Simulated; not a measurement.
# The vacancy V_Cl (site 2) in AlCl3 (C2/m) at charge 0, part 2 of 2

How does the lattice of AlCl3 (C2/m) respond to V_Cl (site 2) at charge 0, and which states lie at the filling edge? The model is a cell of 64 host atoms with 1 Cl taken out.

Plane-wave PAW DFT, LDA; relaxation and single points of a defect supercell.

So far: The starting structure; Relaxing the atoms, LDA.

## 3. Single point on the relaxed structure

Level of this step: plane-wave PAW DFT, LDA; single point of a neutral defect supercell on the structure relaxed with LDA.

This run also reports how far each state near the gap is spread, and the spin density at the nuclei.

Contents of q0_M1.point/input.yaml:

```yaml
crystal:
  checkpoint: "../q0_M1.relax_smeared.run"
  host: checkpoint
basis:
  ecutwfc: 420
  xc_grid: 2
hamiltonian:
  xc: lda
kpoints:
  mp_grid: { grid: [1, 1, 1] }
magnetization:
  spin_polarized: true
  initial_magnetization: 1
  spin_locking: { lock_magnetization: hard }
scf:
  occupations: { method: fermi_dirac, width: 0.01 }
  max_iter: 100
output:
  forces: true
  eigenvalues: true
  charged_corrections:
    epsilon: [3.4, 3.4, 3.03]
    static_epsilon: [6.45, 6.46, 3.66]
    defect_position: [0.535326, 0.712609, 0.384394]
  eigenstates: { localisation: true }
  populations: true
  efg: {}
  band_densities: [{ bands: [v1, v1] }, { bands: [c1, c1] }]
  write_density: true
  write_potential: true
  volumetric_format: npy
checkpoint:
  write: "../q0_M1.point.run"
  compress: false
  write_wavefunctions: false
  write_every: 100000
```

Started as:

```bash
> dft run input.yaml --threads 4 --pin off --max-ram 7536MiB --backend cpu --events-out ev --progress --plain --runs-dir out
```

Numbers of over 12 decimals in the logs are rounded to 6 here.

The program printed:

```text
[...]
crystal.checkpoint: the structure is that of <dir>, a `relax` run, at its step 7: its result, under lda at a charge of 0 e; 63 atoms read, 0 with a starting moment; no density is read with it (checkpoint.read); crystal.structure_sha256 for this input is
[...]
Crystal: 63 atoms, lattice volume = 1344.280 Å³
Basis set: ecut = 420 eV, 26281 PW (Γ), exchange–correlation on 160×160×162 points (8 copies of the dense FFT grid, shifted against one another)
Bands: 252, of which v1, the nominal top of the filled ones, is band 189 counted from 1 (188 counted from 0)
Symmetry: 1 space group operations
[...]
k-points: 1
[...]
Starting moments: Σ|m| = 1 μB on 63 of 63 sites
[...]
SCF iter   1: F=—  HF=-57378.551212 eV  |F-HF|=—  |Δ(HF+E_count)|=         —  Δρ=1.59e-2 (↑1.58e-2 ↓1.59e-2)  dr2=1.95e1  dr2_m=7.55e-2  M=1.000 μB ∫|m|=1.017 μB  β_m=0.30  ethr=3.10e-3  ⟨swp⟩=7.0  Hψ=2316  notcnv=0  defer=80
[...]
SCF iter   9: F=-57372.295516 eV  HF=-57372.295516 eV  |F-HF|=3.83e-9  |Δ(HF+E_count)|=  8.51e-10  Δρ=4.31e-7 (↑4.21e-7 ↓4.31e-7)  dr2=2.19e-8  dr2_m=8.59e-11  M=1.000 μB ∫|m|=1.026 μB  ethr=2.65e-11  ⟨swp⟩=25.5  Hψ=4898  notcnv=0
SCF 1 converged in 9 iterations: F = -57372.295516 eV  dr2 = 2.19e-8
[...]
SCF converged after 9 iterations
Stability checked in part: among states of this total moment the steps that led to this state did not find it unstable. No probe was made; neither looks for a lower state of another moment (fixed_total_moment; see scf.lower_state_search)
Magnetization: 1.0000 μB (189.0000 up, 188.0000 down)
Absolute magnetization: 1.0279 μB (∫|ρ↑−ρ↓|, with the PAW one-centre terms)
[...]
Per-site moments (μB) at R_I (Å): [(0.00052839, 0.948408), (0.000181337, 0.948948), (0.017543, 0.947808), [... 60 left out ...]
Free energy (F): -57372.295516 eV
[...]
Internal energy: -57372.295516 eV  (E = F + TS)
E sigma→0 (E₀):  -57372.295516 eV
Fermi energy:    5.622629 (↑ 6.173511, ↓ 4.222586) eV
[...]
--- Forces (eV/Å), atoms counted from 1 ---
  atom   1  Al     0.00057304     0.00062628     0.00023878
  atom   2  Al    -0.00044779     0.00011586    -0.00000891
  atom   3  Cl     0.00526064     0.00724285     0.00112301
  [... 15 atoms left out ...]
  atom  19  Cl    -0.00146334    -0.00477724    -0.00173225
  [... 3 atoms left out ...]
  atom  23  Cl     0.00393080    -0.00111479    -0.00145922
  atom  24  Cl    -0.00012050     0.00014258    -0.00098706
  atom  25  Al    -0.00597981    -0.00135287     0.00583214
  [... 6 atoms left out ...]
  atom  32  Cl     0.00083546     0.00000790    -0.00527567
  [... 6 atoms left out ...]
  atom  39  Cl    -0.00753756    -0.00134705     0.00132687
  [... 17 atoms left out ...]
  atom  57  Al     0.00409267     0.00522834     0.00550031
  [... 1 atom left out ...]
  atom  59  Cl     0.00136886     0.00023876    -0.00279801
  atom  60  Cl    -0.00065689    -0.00122776    -0.00272516
  [... 3 atoms left out ...]
  max |Σ_I F_I| component: 3.51e-6 eV/Å
--- PAW observables at the nuclei: V_zz in 10²¹ V/m², potentials from the cell's mean, atoms counted from 1 ---
  [... 4 lines on atoms farther from the defect left out ...]
  atom   3  Cl V_zz =   -11.167971   η = 0.7241   by run symmetry: allowed
            electrostatic potential = -1773.845632 V   contact ρ = 23906.349561 e/Å³   contact ρ_s (e/Å³): all electrons +0.256175, valence +0.264066
  [... 30 lines on atoms farther from the defect left out ...]
  atom  19  Cl V_zz =   -12.418236   η = 0.7143   by run symmetry: allowed
[...]
atom  23  Cl V_zz =   -12.355983   η = 0.7274   by run symmetry: allowed
[...]
atom  24  Cl V_zz =   -11.818540   η = 0.5665   by run symmetry: allowed
[...]
atom  25  Al V_zz =    +0.530934   η = 0.3338   by run symmetry: allowed
[...]
atom  32  Cl V_zz =   -12.389940   η = 0.0873   by run symmetry: allowed
[...]
atom  39  Cl V_zz =   -11.150308   η = 0.7329   by run symmetry: allowed
[...]
atom  57  Al V_zz =    +0.531337   η = 0.3456   by run symmetry: allowed
[...]
atom  59  Cl V_zz =   -11.112158   η = 0.7385   by run symmetry: allowed
[...]
atom  60  Cl V_zz =   -11.039308   η = 0.7603   by run symmetry: allowed
[...]
--- Band table (eV) ---
[...]
--- Löwdin populations: 63 sites ---
  site symbol       q [e]    m [muB]
     0     Al      2.2501     0.0017
     1     Al      2.2488     0.0007
     2     Cl      7.1770     0.0225
  [... 15 atoms left out ...]
    18     Cl      7.1803     0.0217
  [... 3 atoms left out ...]
    22     Cl      7.1787     0.0212
    23     Cl      7.1808     0.0003
    24     Al      2.3706     0.3320
  [... 6 atoms left out ...]
    31     Cl      7.1678     0.1093
  [... 6 atoms left out ...]
    38     Cl      7.1758     0.0218
  [... 17 atoms left out ...]
    56     Al      2.3711     0.3331
  [... 1 atom left out ...]
    58     Cl      7.1783     0.0259
    59     Cl      7.1763     0.0267
  [... 3 atoms left out ...]
  spilling = 0.008788 (of n_electrons = 377.000000)
--- Band densities, each state counted as filled ---
  window                                       electrons  max residual (eV)  cut levels
  bands: [v1, v1]                    1.000000 + 1.000000             1.8e-4           0
  bands: [c1, c1]                    1.000000 + 1.000000             2.9e-4           0
```

It took 19 s on 4 threads of Intel Xeon Platinum 8488C (Sapphire Rapids), shared host; peak memory 2.1 GiB; 73 s of CPU time.

In the SCF lines HF is the Harris–Foulkes energy and dr2 the Hartree energy of the density residual, in eV; the loop may stop once dr2 is under the threshold and the program's other checks hold. Hψ counts applications of the Hamiltonian.

States next to the filling edge at the first k-point, on the run's own zero (eigenstates.tsv). The participation number counts the atoms that a state is spread over, of 63; bands count from 0.

```csv
spin,band,energy (eV),occupation,participation,largest share on,share
down,182,2.199,1.00,29.7,Cl11,0.07
down,183,2.206,1.00,31.2,Cl61,0.06
down,184,2.226,1.00,35.9,Cl13,0.06
down,185,2.248,1.00,33.4,Cl19,0.06
down,186,2.252,1.00,31.7,Cl6,0.06
down,187,2.408,1.00,36.0,Cl38,0.04
down,188,6.037,0.00,5.9,Al57,0.27
down,189,7.315,0.00,41.0,Al57,0.08
down,190,7.357,0.00,46.4,Al9,0.05
down,191,7.417,0.00,41.0,Al41,0.06
down,192,7.694,0.00,30.5,Al25,0.09
up,183,2.203,1.00,31.8,Cl61,0.05
up,184,2.221,1.00,36.4,Cl13,0.06
up,185,2.244,1.00,33.5,Cl36,0.06
up,186,2.250,1.00,29.9,Cl6,0.06
up,187,2.405,1.00,35.5,Cl38,0.04
up,188,5.208,1.00,5.4,Al57,0.28
up,189,7.139,0.00,11.6,Al57,0.19
up,190,7.344,0.00,36.0,Al10,0.07
up,191,7.387,0.00,30.8,Al41,0.08
up,192,7.603,0.00,39.2,Al34,0.06
up,193,7.771,0.00,27.2,Al2,0.12
```

Under LDA at the zone centre alone, the highest filled state is spin up, spread over 5 of 63 atoms, and the lowest empty one, 0.83 eV above it, is spin down, spread over 6 of 63 atoms.

Valence electrons by atom (Löwdin), nearest atoms first, with the excess over far atoms of the same element, which can also hold differences between inequivalent host sites (the log counts sites from 0):

```csv
atom,distance from the centre (Å),electrons,excess
Al25,2.27,2.371,0.121
Al57,2.27,2.371,0.122
Cl3,3.06,7.177,-0.004
Cl39,3.08,7.176,-0.005
Cl23,3.24,7.179,-0.002
Cl19,3.24,7.180,0.000
Cl60,3.31,7.176,-0.004
Cl32,3.32,7.168,-0.013
```

The largest moments in the atoms' spheres: Cl32 0.09, Al57 0.08, Al25 0.08, Cl60 0.02, Cl59 0.02, Cl19 0.02 μB.

Isotropic hyperfine couplings from the contact spin densities (Fermi contact term with core polarisation, no dipolar part), the largest:

```csv
atom,isotope,distance from the centre (Å),contact spin density (e/Å³),A (MHz)
Al57,27Al,2.27,2.97,513.2
Al25,27Al,2.27,2.94,508.4
Cl32,35Cl,3.32,0.839,54.5
Cl19,35Cl,3.24,0.467,30.4
Cl23,35Cl,3.24,0.456,29.6
Al10,27Al,5.22,0.0979,16.9
Cl3,35Cl,3.06,0.256,16.6
Al9,27Al,5.22,0.0950,16.4
Cl39,35Cl,3.08,0.245,15.9
Cl60,35Cl,3.31,0.229,14.9
```

Spin density in the bc plane at fractional x = 0.535, through the centre, with atoms of Cl and Al within 0.45 Å of it.

Ten even steps from '0' (0.00 e/Å³) to '9' (0.11 e/Å³), each cell a mean:
```
000000000000000000000000000000000
000000000000000000000000000000000
000000000000000000000000000000000
000000000000000000000000000000000
000000000000000000000000000000000
000000000000000000000000000000000
000000000000000000000000000000000
000000000000000000000000000000000
000000000000000000000000001100000
000000000000000000000000000100000
000000000000000000000011111000000
000000000000000000000245555520000
000000000000000000001356789941000
000000000000000000001234567741000
000000000000000000000112233210000
000000000000000000000000111000000
000000000000000000000000000000000
000000000000000000000000000000000
000000000000000000000000000000000
000000000000000000000000000000000
000000000000000000000000000000000
000000000000000000000000000000000
000000000000000000000000000000000
000000000000000000000000000000000
```
Columns run along b (11.7 Å), rows up along c (12.0 Å). Atoms in or near the plane, at fractional coordinates: Cl at (0.21, 0.38), Cl at (0.21, 0.88), Al at (0.91, 0.51), Cl at (0.71, 0.89).

Valence density in the bc plane at fractional x = 0.535, through the centre, with atoms of Cl and Al within 0.45 Å of it. It is the smooth field of the valence electrons, not physical close to the nuclei.

Ten even steps from '0' (0.0 e/Å³) to '9' (1.6 e/Å³), each cell a mean:
```
000011333211001110000123332100111
000015999621111110001379984211111
000039739721001000001693794100000
000027998310000000001599962000000
000012332000000000000133210000000
000000000000000000000000000000000
000000000001000000000000001221000
001100000234310000111000014653100
134421001478520002343200125763100
357641012466421013675310123442101
245421001223211112443210011211111
112111000111100111111100001100011
000001233211001110000000001100111
000014899621111110000000000001111
000028839721001110000000000000000
000027999410000000000000000000000
000012442100000000000000000000000
000000000000000000000000000000000
000000000011100000000000000110000
011110001244310000111000013442000
135531002588520012454200137863100
368741012466420124785210135652101
245421001222211123453210112221111
111111001111000111111100111110011
```
Columns run along b (11.7 Å), rows up along c (12.0 Å). Atoms in or near the plane, at fractional coordinates: Cl at (0.21, 0.38), Cl at (0.21, 0.88), Al at (0.91, 0.51), Cl at (0.71, 0.89).

Electrostatic potential energy in the bc plane at fractional x = 0.535, through the centre, with atoms of Cl and Al within 0.45 Å of it. With pseudopotentials it is smooth inside the atoms' cores, unlike the true potential.

Ten even steps from '0' (-28 eV) to '9' (10 eV), each cell a mean:
```
899888777764334689988877777533357
999985101576456889998730036654578
999971000388888999998400016888899
999972002799999999998500048999999
999998778999999999999876799999999
999999999999999999999999999999999
999999999999999999999999999889999
999999999876789999999999987557999
976689998622589998767899985247899
753478898644688887435788887667888
865677888877656787667778888754467
888777888875333578887778887534347
899888777874333588998889987434357
999986201576446789999999998755678
999971000278888899999999999888899
999982001689999999999999999999999
999998668999999999999999999999999
999999999999999999999999999999999
999999999999999999999999999999999
999999999866789999999999987668999
875678998522589998657899973137899
742478888644688886325788875467888
866677888877556787667788888765567
888877888874333688887788888633347
```
Columns run along b (11.7 Å; values clipped at the 3rd and 97th percentile), rows up along c (12.0 Å). Atoms in or near the plane, at fractional coordinates: Cl at (0.21, 0.38), Cl at (0.21, 0.88), Al at (0.91, 0.51), Cl at (0.71, 0.89).

From the caveats of place-levels on the LDA run of this state at the zone centre alone, each cut to its opening words:

- charge 0 (1 μB): its only k-point is the zone centre, where a defect's energies can be off by tenths of an eV or more

## 4. What came out

| Quantity | Value |
| --- | --- |
| charge | 0 |
| total moment | 1.00 μB, locked in the input |
| energy gained in the first finished relaxation of this state as set up | 1.79 eV, from the randomly displaced start |
| largest displacement from the ideal sites | 0.21 Å |
| atoms nearest to the centre | Al 2.27, Al 2.27, Cl 3.06, Cl 3.08, Cl 3.24, Cl 3.24 Å |
| highest filled state at the first k-point | spin up, spread over 5 of 63 atoms |
| lowest empty state at the first k-point | 0.83 eV above it, spin down, spread over 6 of 63 atoms |
| largest contact hyperfine coupling | 513 MHz (27Al, Al57) |

At charge 0 the cell relaxes by 1.79 eV from its start (a figure that depends in part on that start) in its first finished relaxation; after the last one (LDA) atoms stand up to 0.21 Å from the ideal sites; at the first k-point the highest filled state is spread over 5 of 63 atoms and the lowest empty one lies 0.83 eV above it. place-levels (LDA) holds charge 0 at 1 μB. The energy fell by 1.788 eV from the randomly displaced start; against the sites as typed, Cl3 ends farthest off, by 0.21 Å, once the mean shift is taken out. Keep in mind: sampling at the zone centre alone can move energies of charged and open-shell states by tenths of an eV or more in cells of this size; LDA makes the gap too small and tends to spread out bound carriers.

[Logs are printed without paths, hosts, clocks, repeated set-up lines and the standing remarks that a program may print on its own settings, such as how far it seeks lower states.]

[Hosts, paths, dates, database ids (printed as entryN), source tags and the programs' standing remarks are cut or masked in the printed files.]

[A defect's name tells the site on which it was built; relaxed atoms can leave that site.]

[For some hosts the program warned that the k-mesh of the response run may be too coarse for force constants and the static dielectric constant; such warnings are not shown here.]
